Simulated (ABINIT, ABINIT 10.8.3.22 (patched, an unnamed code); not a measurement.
**A GW run on BeS (F-43m) in ABINIT, with inputs changed**

Aim: change inputs of a GW run on BeS (F-43m) and see what moves.

Main program and level: ABINIT 10.8.3.22 (patched build); PBE and many-body steps on it, plane waves.

The database entry behind the starting cell differs from later determinations by our own check (0.1 to 0.3 % short, probably kX units), so it need not match the best structure at ambient conditions.

**1. The starting structure**

Symmetry: F-43m, No. 216, cubic system. The conventional cell has a = 4.850 Å, b = 4.850 Å, c = 4.850 Å, α = 90.00°, β = 90.00°, γ = 90.00°. Nearest to Be lie 4 S at 2.10 Å. Nearest to S lie 4 Be at 2.10 Å. Farther neighbours and most contacts between anions are not listed.

The cell and positions come from the Crystallography Open Database and are kept as given unless a step says otherwise.

**2. Screening, 4×4×4 mesh, 39 bands, screening to 141.5 eV**

This step: ABINIT 10.8.3.22 (patched build); RPA screening on PBE, plane waves, norm-conserving pseudopotentials.

The RPA dielectric matrix is built and inverted for each q.

File run.abi:

```
acell 3*1.0 Angstrom
rprim 
  0.000000000000 2.425000000000 2.425000000000
  2.425000000000 -0.000000000000 2.425000000000
  2.425000000000 2.425000000000 -0.000000000000
ntypat 2
znucl 4 16
natom 2
typat 1 2
xred 
  0.000000000000 0.000000000000 0.000000000000
  0.250000000000 0.250000000000 0.250000000000
pp_dirpath "pseudos"
pseudos "Be.upf, S.upf"
ecut 38
ngkpt 4 4 4
nshiftk 1
shiftk 0 0 0
kptopt 1
chksymbreak 0
istwfk *1
occopt 1
irdwfk 1
optdriver 3
nband 39
ecuteps 5.2
inclvkb 2
awtr 1
symchi 1
indata_prefix "in"
outdata_prefix "out"
tmpdata_prefix "tmp"
```

On the command line:

```console
> abinit run.abi > log
```

The log of the run:

```text
.Version 10.8.3.22 of ABINIT. v10.8.2 released Aug 2026.

 Symmetries : space group F-4 3 m (#216); Bravais cF (face-center cubic)
[... echo of the input left out ...]
== DATASET  1 ==================================================================
-   mpi_nproc: 1, omp_nthreads: -1 (-1 if OMP is not activated)

--- !DatasetInfo
iteration_state: {dtset: 1, }
dimensions: {natom: 2, nkpt: 8, mband: 39, nsppol: 1, nspinor: 1, nspden: 1, mpw: 2180, }
cutoff_energies: {ecut:  38.0, pawecutdg:  -1.0, }
electrons: {nelect:   1.00000000E+01, charge:   0.00000000E+00, occopt:   1.00000000E+00, tsmear:   1.00000000E-02, }

 SCREENING: Calculation of the susceptibility and dielectric matrices

 Based on a program developped by R.W. Godby, V. Olevano, G. Onida, and L. Reining.
 Incorporated in ABINIT by V. Olevano, G.-M. Rignanese, and M. Torrent.
.Using double precision arithmetic ; gwpc =  8

[... cell and pseudopotentials left out ...]
--------------------------------------------------------------------------------

 ==== K-mesh for the wavefunctions ====
 Number of points in the irreducible wedge :     8
[... list of points left out ...]
 Together with 24 symmetry operations and time-reversal symmetry
 yields    64 points in the full Brillouin Zone.

 ==== Q-mesh for the screening function ====
 Number of points in the irreducible wedge :     8
[... list of points left out ...]
 Together with 24 symmetry operations and time-reversal symmetry
 yields    64 points in the full Brillouin Zone.

 setmesh: FFT mesh size selected  =    25x   25x   25
          total number of points  =        15625

 vcoul_init : cutoff-mode = AUXILIARY_FUNCTION
 q-points for optical limit:   1
     1)      0.000010    0.000020    0.000030

- screening: taking advantage of time-reversal symmetry
- Maximum band index for partially occupied states nbvw = 5
- Remaining bands to be divided among processors   nbcw = 34
- Number of bands treated by each node ~34

 Number of electrons calculated from density =   10.0000; Expected =   10.0000
 average of density, n =  0.051956
 r_s =    1.6625
 omega_plasma =   21.9874 [eV]

 calculating chi0 at frequencies [eV] :
  1    0.000000E+00    0.000000E+00
  2    0.000000E+00    2.198744E+01

--------------------------------------------------------------------------------
  q-point number  1        q = ( 0.000000, 0.000000, 0.000000) [r.l.u.]
--------------------------------------------------------------------------------
[... chi0 elements left out ...]
 For q-point:  0.000010 0.000020 0.000030
  dielectric constant =   5.7309
  dielectric constant without local fields =   6.6341

  Average fulfillment of the sum rule on Im[epsilon] for q-point    1 :     62.58  [%]
[... wings left out ...]
  q-point number  2        q = ( 0.250000, 0.000000, 0.000000) [r.l.u.]
--------------------------------------------------------------------------------
[... chi0 elements left out ...]
  Average fulfillment of the sum rule on Im[epsilon] for q-point    2 :     75.74  [%]

 [... 6 further q-points ...]
```

Run time: 16 s. Hardware: 1 MPI rank of Arm Neoverse N1, shared host; peak memory 0.15 GiB.

Numbers from this step:

- ε∞ with local fields, on this mesh, along the program's q direction: 5.731
- the same without local fields: 6.634
- plasma frequency: 21.99 eV
- plane waves in the screening matrix: 113

Local fields lower ε∞ by 14 %. On a Γ-centred mesh this coarse the value itself is usually too large, while a short band sum pulls it down.

**3. Base**

The self-energy is evaluated for the states that the input lists, and the levels follow from it, in one-shot runs by the linearised quasiparticle equation.

This step: G0W0 on PBE, plane waves, norm-conserving pseudopotentials.

run.abi, as its differences from that of step 2:

```diff
@@ -23,8 +23,17 @@
 irdwfk 1
-optdriver 3
+optdriver 4
 nband 39
+gwcalctyp 0
+ecutsigx 38
+symsigma 1
+nkptgw 2
+kptgw 
+  0.0000000000 0.0000000000 0.0000000000
+  0.5000000000 0.5000000000 0.0000000000
+bdgw 
+  3 8
+  4 7
 ecuteps 5.2
-inclvkb 2
-awtr 1
-symchi 1
+irdscr 1
+ppmodel 1
 indata_prefix "in"
```

On the command line:

```console
> abinit run.abi > log
```

The log of the run:

```text
.Version 10.8.3.22 of ABINIT. v10.8.2 released Aug 2026.

 Symmetries : space group F-4 3 m (#216); Bravais cF (face-center cubic)
[... echo of the input left out ...]
== DATASET  1 ==================================================================
-   mpi_nproc: 1, omp_nthreads: -1 (-1 if OMP is not activated)

--- !DatasetInfo
iteration_state: {dtset: 1, }
dimensions: {natom: 2, nkpt: 8, mband: 39, nsppol: 1, nspinor: 1, nspden: 1, mpw: 2180, }
cutoff_energies: {ecut:  38.0, pawecutdg:  -1.0, }
electrons: {nelect:   1.00000000E+01, charge:   0.00000000E+00, occopt:   1.00000000E+00, tsmear:   1.00000000E-02, }

 SIGMA: Calculation of the GW corrections

 Based on a program developped by R.W. Godby, V. Olevano, G. Onida, and L. Reining.
 Incorporated in ABINIT by V. Olevano, G.-M. Rignanese, and M. Torrent.
.Using double precision arithmetic ; gwpc =  8

[... cell and pseudopotentials left out ...]
--------------------------------------------------------------------------------

 ==== K-mesh for the wavefunctions ====
 Number of points in the irreducible wedge :     8
[... list of points left out ...]
 Together with 24 symmetry operations and time-reversal symmetry
 yields    64 points in the full Brillouin Zone.

 ==== Q-mesh for screening function ====
 Number of points in the irreducible wedge :     8
[... list of points left out ...]
 Together with 24 symmetry operations and time-reversal symmetry
 yields    64 points in the full Brillouin Zone.

 vcoul_init : cutoff-mode = AUXILIARY_FUNCTION
 q-points for optical limit:   1
     1)      0.000010    0.000020    0.000030
 setmesh: FFT mesh size selected  =    36x   36x   36
          total number of points  =        46656

 Number of electrons calculated from density =   10.0000; Expected =   10.0000
 average of density, n =  0.051956
 r_s =    1.6625
 omega_plasma =   21.9874 [eV]

 === KS Band Gaps ===
  >>>> For spin  1
   Minimum direct gap =   5.6639 [eV], located at k-point      :   0.0000  0.0000  0.0000
   Fundamental gap    =   3.1135 [eV], Top of valence bands at :   0.0000  0.0000  0.0000
                                       Bottom of conduction at :   0.5000  0.5000  0.0000
 SIGMA fundamental parameters:
 PLASMON POLE MODEL  1
 number of plane-waves for SigmaX                 2109
 number of plane-waves for SigmaC and W            113
 number of plane-waves for wavefunctions          2109
 number of bands                                    39
 number of independent spin polarizations            1
 number of spinorial components                      1
 number of k-points in IBZ                           8
 number of q-points in IBZ                           8
 number of symmetry operations                      24
 number of k-points in BZ                           64
 number of q-points in BZ                           64
 number of frequencies for dSigma/dE                 9
 frequency step for dSigma/dE [eV]                0.25
 number of omega for Sigma on real axis              0
 max omega for Sigma on real axis  [eV]           0.00
 zcut for avoiding poles [eV]                     0.10

 EPSILON^-1 parameters (SCR file):
 dimension of the eps^-1 matrix on file            113
 dimension of the eps^-1 matrix used               113
 number of plane-waves for wavefunctions          2109
 number of bands                                    39
 number of q-points in IBZ                           8
 number of frequencies                               2
 number of real frequencies                          1
 number of imag frequencies                          1

 matrix elements of self-energy operator (all in [eV])

 Perturbative Calculation

--- !SelfEnergy_ee
iteration_state: {dtset: 1, }
kpoint     : [   0.000,    0.000,    0.000, ]
spin       : 1
KS_gap     :    5.664
QP_gap     :    7.469
Delta_QP_KS:    1.805
data: !SigmaeeData |
     Band     E0 <VxcDFT>   SigX SigC(E0)      Z dSigC/dE  Sig(E)    E-E0       E
        3   3.822 -13.734 -16.694   2.016   0.796  -0.257 -14.485  -0.751   3.071
        4   3.822 -13.734 -16.694   2.016   0.796  -0.257 -14.485  -0.751   3.071
        5   3.822 -13.734 -16.694   2.016   0.796  -0.257 -14.485  -0.751   3.071
        6   9.486 -11.063  -5.752  -4.016   0.813  -0.230 -10.010   1.054  10.539
        7   9.486 -11.063  -5.752  -4.016   0.813  -0.230 -10.010   1.054  10.539
        8   9.486 -11.063  -5.752  -4.016   0.813  -0.230 -10.010   1.054  10.539

--- !SelfEnergy_ee
iteration_state: {dtset: 1, }
kpoint     : [   0.500,    0.500,    0.000, ]
spin       : 1
KS_gap     :    5.752
QP_gap     :    7.239
Delta_QP_KS:    1.487
data: !SigmaeeData |
     Band     E0 <VxcDFT>   SigX SigC(E0)      Z dSigC/dE  Sig(E)    E-E0       E
        4   1.183 -12.598 -16.427   2.642   0.785  -0.273 -13.530  -0.932   0.251
        5   1.183 -12.598 -16.427   2.642   0.785  -0.273 -13.530  -0.932   0.251
        6   6.935  -9.342  -5.026  -3.643   0.826  -0.211  -8.787   0.555   7.491
        7   8.740 -10.497  -5.690  -3.797   0.819  -0.221  -9.669   0.828   9.568

== END DATASET(S) ==============================================================
================================================================================

 -outvars: echo values of variables after computation  --------
           etotal      0.0000000000E+00
            nband          39
             nkpt           8
          spgroup         216
 [... the other variables as echoed above ...]

 Calculation completed.
```

Wall time 7.8 s (1 MPI rank); peak memory 0.15 GiB.

This step gave:

| Quantity | Value |
| --- | --- |
| G0W0 gap on the points computed | 4.42 eV |
| starting gap on the mesh | 3.114 eV |
| k of the valence top | 0, 0, 0 |
| k of the conduction bottom | 0.5, 0.5, 0 |
| Z at the valence top | 0.796 |
| Z at the conduction bottom | 0.826 |
| least direct G0W0 gap on the computed points | 7.240 eV |

The gap on the mesh goes from 3.11 eV to 4.42 eV, a correction of +1.31 eV.

**4. Contour deformation on a plasmon-pole file**

run.abi, as its differences from that of step 3:

```diff
@@ -25,3 +25,3 @@
 nband 39
-gwcalctyp 0
+gwcalctyp 2
 ecutsigx 38
@@ -37,3 +37,2 @@
 irdscr 1
-ppmodel 1
 indata_prefix "in"
```

On the command line:

```console
> abinit run.abi > log
```

The log of the run:

```text
.Version 10.8.3.22 of ABINIT. v10.8.2 released Aug 2026.

 Symmetries : space group F-4 3 m (#216); Bravais cF (face-center cubic)
================================================================================
 Values of the parameters that define the memory need of the present run
     intxc =       0    ionmov =       0      iscf =       7    lmnmax =       6
     lnmax =       6     mgfft =      36  mpssoang =       3    mqgrid =    3001
     natom =       2  nloc_mem =       1    nspden =       1   nspinor =       1
    nsppol =       1      nsym =      24    n1xccc =    2501    ntypat =       2
    occopt =       1   xclevel =       2
-    mband =          39        mffmem =           1         mkmem =           8
       mpw =        2180          nfft =       46656          nkpt =           8
================================================================================
  Rough estimation (10% accuracy) of disk space for files :
================================================================================

--------------------------------------------------------------------------------
------------- Echo of variables that govern the present computation ------------
--------------------------------------------------------------------------------
 -outvars: echo values of preprocessed input variables --------
            acell      1.8897261259E+00  1.8897261259E+00  1.8897261259E+00 Bohr

             bdgw           3       8       4       7
      chksymbreak           0
             ecut      3.80000000E+01 Hartree
          ecuteps      5.20000000E+00 Hartree
         ecutsigx      3.80000000E+01 Hartree
          ecutwfn      3.80000000E+01 Hartree
-          fftalg         112
        gwcalctyp           2
           irdscr           1
[...]
1)      0.000010    0.000020    0.000030
 setmesh: FFT mesh size selected  =    36x   36x   36
          total number of points  =        46656

 Number of electrons calculated from density =   10.0000; Expected =   10.0000
 average of density, n =  0.051956
 r_s =    1.6625
 omega_plasma =   21.9874 [eV]

 === KS Band Gaps ===
  >>>> For spin  1
   Minimum direct gap =   5.6639 [eV], located at k-point      :   0.0000  0.0000  0.0000
   Fundamental gap    =   3.1135 [eV], Top of valence bands at :   0.0000  0.0000  0.0000
                                       Bottom of conduction at :   0.5000  0.5000  0.0000
 SIGMA fundamental parameters:
 CONTOUR DEFORMATION
 number of plane-waves for SigmaX                 2109
 number of plane-waves for SigmaC and W            113
 number of plane-waves for wavefunctions          2109
 number of bands                                    39
 number of independent spin polarizations            1
 number of spinorial components                      1
 number of k-points in IBZ                           8
 number of q-points in IBZ                           8
 number of symmetry operations                      24
 number of k-points in BZ                           64
 number of q-points in BZ                           64
 number of frequencies for dSigma/dE                 9
 frequency step for dSigma/dE [eV]                0.25
 number of omega for Sigma on real axis              0
 max omega for Sigma on real axis  [eV]           0.00
 zcut for avoiding poles [eV]                     0.10

 EPSILON^-1 parameters (SCR file):
 dimension of the eps^-1 matrix on file            113
 dimension of the eps^-1 matrix used               113
 number of plane-waves for wavefunctions          2109
 number of bands                                    39
 number of q-points in IBZ                           8
 number of frequencies                               2
 number of real frequencies                          1
 number of imag frequencies                          1

 matrix elements of self-energy operator (all in [eV])

 Perturbative Calculation

--- !ERROR
message: |
    Fatal error

--- from the log ---
Fatal error
```

Wall time 2.9 s (1 MPI rank); peak memory 0.12 GiB.

The run stopped with an error after 2.9 s.

The fault put into this input: contour deformation on a plasmon-pole file.

**5. The runs together**

Times are wall times on 1 MPI rank of Arm Neoverse N1, shared host, good to a factor of about two. A run's time includes the screening step that it read.

| run | mesh | bands | screening cutoff (eV) | DFT gap (eV) | gap on the mesh (eV) | direct (eV) | ε∞ used | time |
| --- | --- | --- | --- | --- | --- | --- | --- | --- |
| base | 4×4×4 | 39 | 141.5 | 3.114 | 4.420 | 7.240 | 5.73 | 24 s |

**6. Outcome**

```yaml
base: 4.420 eV
known_limits: not at the basis limit; coarse k mesh
```

What this shows: Bands and cutoff are finite, so the gap is not at the basis limit. The miss can reach some tenths of an eV and take either sign; the mesh is an error of its own. In the G0W0 run levels were corrected at 2 k points alone, so a gap called «on the mesh» is the least over those, and an edge elsewhere would be missed. The 4×4×4 mesh is coarse for this cell, which bears on the long-range parts of exchange and screening.

[Paths, hosts, dates, memory and timing lines, banners, echoed tables and standing remarks are left out of the program output.]

[Logs are printed without paths, hosts, clocks, repeated set-up lines and the standing remarks that a program may print on its own settings, such as how far it seeks lower states.]

[Runs of the session that timed out or met a known fault of the program may be left out.]

[Hosts, paths, dates, database ids (printed as entryN), source tags and the programs' standing remarks are cut or masked in the printed files.]

[G0W0 gaps are taken among the corrected bands and points alone; a level outside them can change the order at an edge.]

[Where the unnamed code stands beside ABINIT at settings called matched, ABINIT's density can come from a denser mesh and the files from another edition; pairs whose starting gaps differed by over 0.03 eV were left out, so agreement reads better than it is.]
